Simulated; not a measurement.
## MoSe2: B_T against temperature, fitted and tested on a withheld row

The database entry behind the starting cell has ideal inner coordinates that were not refined, so it need not match the best structure at ambient conditions.

System: MoSe2, 2 Mo and 4 Se in the cell, space group P6_3/mmc. Cell as run: a = 3.248, b = 3.248, c = 12.742 Å, angles 90.0, 90.0, 120.0°, 6 atoms. From the study “Quasi-harmonic thermodynamics of MoSe2 (P6_3/mmc)”.

Method: DFT LDA, scalar-relativistic, plane waves, PAW; PAW set soft_1. Settings shared by all rows: cutoff 487.2 eV, 9×9×2 k-mesh, fixed occupations, search for lower states off, 3×3×1 q-mesh, PAW set soft 1. The program's warnings: thermal expansion settings. The program warned that the phonons of some cells were interpolated without the dipole term.

Quasi-harmonic; a, b, c are the run's own cell vectors.

Results; the value marked ? is withheld:

```csv
temperature (K),B_T (GPa)
0,41.87
50,41.75
100,41.51
150,41.25
200,40.99
250,40.73
298.15,40.49
300,40.48
350,40.23
400,39.98
450,39.74
500,39.51
550,39.28
600,?
650,38.84
700,38.63
750,38.42
800,38.22
```

What B_T should the row at temperature = 600 K hold? Fit a suitable law to the other rows.

**Law.** Once most modes are excited, both the growth of the volume and the vibrations' own part of the curvature go almost in proportion to T, so B_T is close to a straight line. Only rows from 300 K up are used. In symbols, B_T = c0 + c1 τ, τ = T/100 K, with B_T in GPa.

**Fit.** Least squares on 10 rows: the means are 5.45 for τ and 39.333 for the value; the sums about the means are Sxx = 27.225 and Sxy = -12.2835. So c1 = Sxy/Sxx = -0.45118 and c0 = 39.333 − c1 × 5.45 = 41.792.

| temperature (K) | τ | computed | fit | computed − fit |
| --- | --- | --- | --- | --- |
| 300 | 3 | 40.48 | 40.438 | 0.042 |
| 350 | 3.5 | 40.23 | 40.213 | 0.017 |
| 400 | 4 | 39.98 | 39.987 | -0.007 |
| 450 | 4.5 | 39.74 | 39.762 | -0.022 |
| 500 | 5 | 39.51 | 39.536 | -0.026 |
| 550 | 5.5 | 39.28 | 39.311 | -0.031 |
| 650 | 6.5 | 38.84 | 38.859 | -0.019 |
| 700 | 7 | 38.63 | 38.634 | -0.004 |
| 750 | 7.5 | 38.42 | 38.408 | 0.012 |
| 800 | 8 | 38.22 | 38.183 | 0.037 |

The modulus falls by 0.451 GPa for each 100 K, 1.1 % of its value at 300 K.

**Prediction.** At temperature = 600 K, τ = 6, so the law predicts 39.085 GPa. The computed value is 39.06 GPa, 0.025 below the prediction (0.1 % of it). The row lies between fitted rows, so this is an interpolation. The miss is about equal to the rms residual of the fit, 0.025.

The run (DFPT phonons and thermal expansion, LDA, MoSe2, 6 atoms, k-mesh 9×9×2, cutoff 487.2 eV, q-mesh 3×3×1) took 89 s on 1 × NVIDIA GB200 with 18 threads of Arm Neoverse V2, shared host.

[Logs are printed without paths, hosts, clocks, repeated set-up lines and the standing remarks that a program may print on its own settings, such as how far it seeks lower states.]

[Hosts, paths, dates, database ids (printed as entryN), source tags and the programs' standing remarks are cut or masked in the printed files.]

[A step with changed settings may run another functional than the one named; its input shows which.]

[Pressures of single members of a volume series are the stress at the run's cutoff; with an incomplete basis they can lie off −dE/dV of the same runs, and they are not shown converged.]
